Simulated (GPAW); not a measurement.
## Optical spectrum of CsI, level by level

Aim: to see which settings the spectrum of CsI depends on, and what each costs.

Main program and level: GPAW 26.7.0; DFT, PBE, plane-wave PAW (GPAW data sets), scalar-relativistic, RPA, optical limit.

### Step 1. The starting structure

Symmetry: Pm-3m, No. 221, cubic system. Conventional cell: a = 4.567 Å, b = 4.567 Å, c = 4.567 Å, α = 90.00°, β = 90.00°, γ = 90.00°. Nearest to Cs lie 8 I at 3.95 Å. I has 8 Cs at 3.95 Å nearest. Farther neighbours and most contacts between anions are not listed.

As a file:

```cif
data_structure
_symmetry_space_group_name_H-M 'Pm-3m'
_symmetry_Int_Tables_number 221
_cell_length_a 4.5667
_cell_length_b 4.5667
_cell_length_c 4.5667
_cell_angle_alpha 90.000
_cell_angle_beta 90.000
_cell_angle_gamma 90.000
_cell_volume 95.24
loop_
_atom_site_label
_atom_site_type_symbol
_atom_site_symmetry_multiplicity
_atom_site_Wyckoff_symbol
_atom_site_fract_x
_atom_site_fract_y
_atom_site_fract_z
_atom_site_occupancy
Cs1 Cs 1 a 0.00000 0.00000 0.00000 1
I1 I 1 b 0.50000 0.50000 0.50000 1
```

### Step 2. Ground state

First the ground state: is it a metal or has it a gap?

This step: DFT, PBE, plane-wave PAW (GPAW data sets), scalar-relativistic, ground state (GPAW 26.7.0).

gs.py reads:

```python
from ase import Atoms
from ase.dft.bandgap import bandgap
from gpaw import GPAW, PW, FermiDirac

atoms = Atoms(['Cs', 'I'],
              cell=[[4.566700000000, 0.000000000000, 0.000000000000],
                    [0.000000000000, 4.566700000000, 0.000000000000],
                    [0.000000000000, 0.000000000000, 4.566700000000]],
              scaled_positions=[[0.000000000000, 0.000000000000, 0.000000000000],
                                [0.500000000000, 0.500000000000, 0.500000000000]],
              pbc=[True, True, True])
atoms.calc = GPAW(mode=PW(500), xc='PBE', kpts={'size': (5, 5, 5), 'gamma': True},
                  occupations=FermiDirac(0.05), maxiter=150, txt='gs.txt')
print('energy (eV)', atoms.get_potential_energy())
print('Fermi level (eV)', atoms.calc.get_fermi_level())
print('valence electrons', atoms.calc.get_number_of_electrons())
print('gap (eV)', bandgap(atoms.calc, output=None)[0])
print('direct gap (eV)', bandgap(atoms.calc, direct=True, output=None)[0])
atoms.calc.write('gs.gpw')
```

Launch:

```
OMP_NUM_THREADS=1 python gs.py
```

Numbers of over 12 decimals in the logs are rounded to 6 here.

The program printed:

```text
__  _  _
 | _ |_)|_||  |
 |__||  | ||/\| - 26.7.0

Versions:
  Python: 3.12.14
  ASE:    3.29.0
  Numpy:  2.5.5
  Scipy:  1.18.1
  Libxc:  7.0.0

Input parameters:
  mode=PW(ecut=500.0),
  kpts=MonkhorstPack(size=(5, 5, 5), gamma=True),
  maxiter=150,
  occupations=Occupations(name='fermi-dirac', width=0.05, fixmagmom=False),
  xc=XC(name='PBE')

Diagonalizing LCAO Hamiltonian
Converting LCAO to pw mode
[...]
|          7 |         2.504 |     2.000 |
|          8 |         6.485 |     0.000 |

Gap: 3.938 eV
Transition (v -> c):
  (s=0, k=7, n=7, [0.40, 0.40, 0.00]) -> (s=0, k=0, n=8, [0.00, 0.00, 0.00])
Direct/indirect transitions are different
Direct gap: 3.981 eV
Transition at: (s=0, k=0, n=7, [0.00, 0.00, 0.00])

--- standard output ---
energy (eV) -5.394460
Fermi level (eV) 4.261369
valence electrons 16.0
gap (eV) 3.938014
direct gap (eV) 3.980629
[key lines of the parts left out:]
Converged in 8 steps
Free energy:      -5.394460
dipole moment: (-25.684085, -25.684085, -25.684085)  # |e|*Ang
```

Run time: 4.6 s. Hardware: 1 thread of Arm Neoverse V1, shared host; peak memory 0.14 GiB.

Numbers from this step:

```
energy                 : -5.394 eV
Fermi energy           : 4.261 eV
gap on the k-mesh      : 3.938 eV
direct gap on the mesh : 3.981 eV
electrons              : 16
```

There is a gap, 3.94 eV on this mesh (points off the mesh can give less), so no carriers' term is needed.

### Step 3. Bands for the response

The response needs many more empty bands than the density does.

This step: DFT, PBE, plane-wave PAW (GPAW data sets), scalar-relativistic, bands at fixed density (GPAW 26.7.0).

nscf.py reads:

```python
from ase.dft.bandgap import bandgap
from gpaw import GPAW, FermiDirac

calc = GPAW('gs.gpw').fixed_density(kpts={'size': (8, 8, 8), 'gamma': True}, nbands=59, convergence={'bands': 53},
                                    occupations=FermiDirac(0.001), txt='nscf.txt')
print('gap (eV)', bandgap(calc, output=None)[0])
print('direct gap (eV)', bandgap(calc, direct=True, output=None)[0])
print('top band over the Fermi level (eV)', min(calc.get_eigenvalues(kpt=k)[52] for k in range(len(calc.get_ibz_k_points()))) - calc.get_fermi_level())
calc.write('full.gpw', mode='all')
```

Launch:

```
OMP_NUM_THREADS=1 python nscf.py
```

The program printed:

```text
Diagonalizing LCAO Hamiltonian
Converting LCAO to pw mode
convergence criteria:
- Maximum integral of absolute [eigenst]ate change: 4e-08 eV^2 / valence electron
maximum number of iterations: 150

SCF iterations
|iter     |      energy | eigst |  dens |
|iter:   1||             | +3.95 |       |
|iter:   2||             | +2.67 |       |
|iter:   3||             | +1.62 |       |
[...]
|iter:  15||             | -6.92 |       |
|iter:  16||             | -7.17 |       |
|iter:  17||             | -7.40c|       |
SCF steps: 17
  __  _  _
 | _ |_)|_||  |
 |__||  | ||/\| - 26.7.0

Versions:
  Python: 3.12.14
  ASE:    3.29.0
  Numpy:  2.5.5
  Scipy:  1.18.1
  Libxc:  7.0.0

Input parameters:
  mode=PW(ecut=500.0),
  convergence={'bands': 53},
  gpts=array([24, 24, 24]),
  kpts=MonkhorstPack(size=(8, 8, 8), gamma=True),
  maxiter=150,
  nbands=59,
  occupations=Occupations(name='fermi-dirac', width=0.001, fixmagmom=False),
  parallel={},
  xc=XC(name='PBE')

--- standard output ---
gap (eV) 3.892541
direct gap (eV) 3.980629
top band over the Fermi level (eV) 28.694280
```

It took 2 min on 1 thread; peak memory 0.24 GiB.

This step gave:

| Item | Value |
| --- | --- |
| gap on the k-mesh | 3.893 eV |

### Step 4. Dielectric function, RPA

Transitions between filled and empty bands, summed over the zone, give the optical response, so mesh, band count and broadening shape it.

The induced potential is part of this response.

This step: DFT, PBE, plane-wave PAW (GPAW data sets), scalar-relativistic, RPA, optical limit (GPAW 26.7.0).

df.py reads:

```python
from gpaw.response.df import DielectricFunction

df = DielectricFunction('full.gpw', frequencies={'type': 'nonlinear', 'domega0': 0.03, 'omega2': 8},
                        ecut=60,
                        eta=0.1,
                        nbands=53,
                        txt='df.txt')
for direction in ['x']:
    df.get_dielectric_function(xc='RPA', direction=direction, filename=f'df_{direction}.csv')
```

Launch:

```
OMP_NUM_THREADS=1 python df.py
```

The program printed:

```text
Using integrator: PointIntegrator
NonLinearFrequencyDescriptor(from 0.000 to 53.918 eV, 475 points)
Nonperiodic BCs:  [False False False]
Using integrator: PointIntegrator
NonLinearFrequencyDescriptor(from 0.000 to 53.918 eV, 475 points)
Nonperiodic BCs:  [False False False]

Calculating chi0 body with:
    Ground state adapter containing:
    Number of spins: 1
    Number of kpoints: 512
    Number of irreducible kpoints: 35
    Number of completely occupied states: 8
    Number of partially occupied states: 8

    Linear response parametrization:
    q_c: [0.0, 0.0, 0.0]
[...]
Calculating chi0 optical extensions with:
    Ground state adapter containing:
    Number of spins: 1
    Number of kpoints: 512
    Number of irreducible kpoints: 35
    Number of completely occupied states: 8
    Number of partially occupied states: 8

    Linear response parametrization:
    Number of frequency points: 475
    Planewave cutoff: 60.0
    Number of bands: 53
    Number of planewaves: 93
    Broadening (eta): 0.1
Integrating chi0 head and wings.

Symmetries of q_c:
    Direct symmetries (Uq -> q): 48
    Indirect symmetries (TUq -> q): 0
In total 48 allowed symmetries.

35 groups of equivalent kpoints. 93.1640625% reduction.

Integral kind: spectral function wings
```

It took 14 s on 1 thread; peak memory 0.4 GiB.

This step gave:

| Item | Value |
| --- | --- |
| electronic dielectric constant ε∞, mean over x, y and z (by symmetry where fewer were run) | 3.048 |
| main peak of Im epsilon, first axis | 5.998 eV |

The Im ε, E ∥ x has structure finer than the step of the table below, so its rows give means over 0.5 eV, whole bins alone (the curve runs from 0 to 21.9 eV). Peaks (eV: height): 6.02: 5.11, 7.61: 4.57, 11.63: 1.94, 15.83: 1.65.

Values under the direct gap are tails of Lorentzian lines. Table of Im ε, E ∥ x by photon energy; means over each step:

photon energy (eV), Im ε, E ∥ x and a bar:
```
      0.5       0.00 
      1.0       0.01 
      1.5       0.01 
      2.0       0.02 
      2.5       0.03 
      3.0       0.04 
      3.5       0.08 #
      4.0       0.27 ##
      4.5       0.86 ######
      5.0       1.69 ############
      5.5       3.29 #######################
      6.0       4.26 ##############################
      6.5       3.53 #########################
      7.0       2.77 ###################
      7.5       3.71 ##########################
      8.0       3.53 #########################
      8.5       1.94 ##############
      9.0       1.39 ##########
      9.5       1.00 #######
     10.0       0.93 #######
     10.5       1.23 #########
     11.0       1.43 ##########
     11.5       1.83 #############
     12.0       1.72 ############
     12.5       1.83 #############
     13.0       1.36 ##########
     13.5       1.45 ##########
     14.0       1.18 ########
     14.5       1.30 #########
     15.0       1.20 ########
     15.5       1.21 ########
     16.0       1.26 #########
     16.5       0.68 #####
     17.0       0.69 #####
     17.5       0.78 #####
     18.0       0.75 #####
     18.5       0.97 #######
     19.0       0.89 ######
     19.5       0.74 #####
     20.0       0.58 ####
     20.5       0.46 ###
     21.0       0.40 ###
     21.5       0.39 ###
```

### Step 5. ALDA kernel

The adiabatic LDA kernel adds short-range exchange and correlation to the response; in crystals it binds no excitons.

This step: DFT, PBE, plane-wave PAW (GPAW data sets), scalar-relativistic, linear-response TDDFT with the ALDA kernel, optical limit (GPAW 26.7.0).

Edit df.py of step 4 so:

```diff
@@ -8,2 +8,2 @@
 for direction in ['x']:
-    df.get_dielectric_function(xc='RPA', direction=direction, filename=f'df_{direction}.csv')
+    df.get_dielectric_function(xc='ALDA', direction=direction, filename=f'df_{direction}.csv')
```

Launch:

```
OMP_NUM_THREADS=1 python df.py
```

The program printed:

```text
Using integrator: PointIntegrator
NonLinearFrequencyDescriptor(from 0.000 to 53.918 eV, 475 points)
Nonperiodic BCs:  [False False False]
Using integrator: PointIntegrator
NonLinearFrequencyDescriptor(from 0.000 to 53.918 eV, 475 points)
Nonperiodic BCs:  [False False False]

Calculating chi0 body with:
    Ground state adapter containing:
    Number of spins: 1
    Number of kpoints: 512
    Number of irreducible kpoints: 35
    Number of completely occupied states: 8
    Number of partially occupied states: 8

    Linear response parametrization:
    q_c: [0.0, 0.0, 0.0]
[...]
Calculating chi0 optical extensions with:
    Ground state adapter containing:
    Number of spins: 1
    Number of kpoints: 512
    Number of irreducible kpoints: 35
    Number of completely occupied states: 8
    Number of partially occupied states: 8

    Linear response parametrization:
    Number of frequency points: 475
    Planewave cutoff: 60.0
    Number of bands: 53
    Number of planewaves: 93
    Broadening (eta): 0.1
Integrating chi0 head and wings.

Symmetries of q_c:
    Direct symmetries (Uq -> q): 48
    Indirect symmetries (TUq -> q): 0
In total 48 allowed symmetries.

35 groups of equivalent kpoints. 93.1640625% reduction.

Integral kind: spectral function wings
```

It took 17 s on 1 thread; peak memory 1.2 GiB.

Read-outs, printed or worked out from the files:

| Property | Result |
| --- | --- |
| electronic dielectric constant ε∞, mean over x, y and z (by symmetry where fewer were run) | 3.294 |
| main peak of Im epsilon, first axis | 5.956 eV |

The Im ε has structure finer than the step of the table below, so its rows give means over 0.5 eV, whole bins alone (the curve runs from 0 to 21.9 eV). Peaks (eV: height): base run 6.02: 5.11, 7.61: 4.57, 11.63: 1.94, 15.83: 1.65; ALDA kernel 5.97: 6.19, 7.55: 4.87, 11.63: 2.27.

The runs together. Table of Im ε by photon energy; means over each step:

```tsv
photon energy (eV)	base run	ALDA kernel
0.5	0.00390	0.00470
1.0	0.00813	0.00983
1.5	0.0131	0.0159
2.0	0.0195	0.0238
2.5	0.0287	0.0353
3.0	0.0437	0.0543
3.5	0.0781	0.0986
4.0	0.266	0.342
4.5	0.856	1.13
5.0	1.69	2.41
5.5	3.29	4.56
6.0	4.26	5.09
6.5	3.53	3.89
7.0	2.77	2.93
7.5	3.71	4.06
8.0	3.53	3.28
8.5	1.94	1.76
9.0	1.39	1.36
9.5	0.997	1.03
10.0	0.929	0.994
10.5	1.23	1.39
11.0	1.43	1.63
11.5	1.83	2.13
12.0	1.72	2.11
12.5	1.83	1.86
13.0	1.36	1.43
13.5	1.45	1.52
14.0	1.18	1.28
14.5	1.30	1.45
15.0	1.20	1.24
15.5	1.21	1.41
16.0	1.26	1.04
16.5	0.679	0.615
17.0	0.691	0.770
17.5	0.778	0.879
18.0	0.752	0.850
18.5	0.966	0.980
19.0	0.894	0.784
19.5	0.739	0.625
20.0	0.577	0.519
20.5	0.457	0.402
21.0	0.402	0.376
21.5	0.390	0.379
```

ε∞ goes from 3.05 to 3.29 and the main peak goes from 6.00 to 5.96 eV, at about the same cost with the bands' step included (this step alone took 17 s, against 14 s).

### Step 6. Results

| Item | Value |
| --- | --- |
| electronic dielectric constant ε∞, mean over x, y and z (by symmetry where fewer were run) (RPA) | 3.05 |
| main peak of Im epsilon, first axis | 6.00 eV |

**Reading.** ε∞ moves in “ALDA kernel” (+8 %). On the mesh the gap is 3.89 eV and the least direct gap 3.98 eV, so on this mesh the band edges lie at different points. In the base spectrum excitons and phonon-assisted transitions are missing; PBE gaps are as a rule too small, which pulls the onset down and ε∞ up. Spin-orbit coupling is left out although heavy atoms are present. The sum runs over mesh points, so small or evenly spaced maxima can still be ripples of the mesh.

[Machine, clock and banner lines and Python warnings are left out of the logs.]

[Logs are printed without paths, hosts, clocks, repeated set-up lines and the standing remarks that a program may print on its own settings, such as how far it seeks lower states.]

[Hosts, paths, dates, database ids (printed as entryN), source tags and the programs' standing remarks are cut or masked in the printed files.]
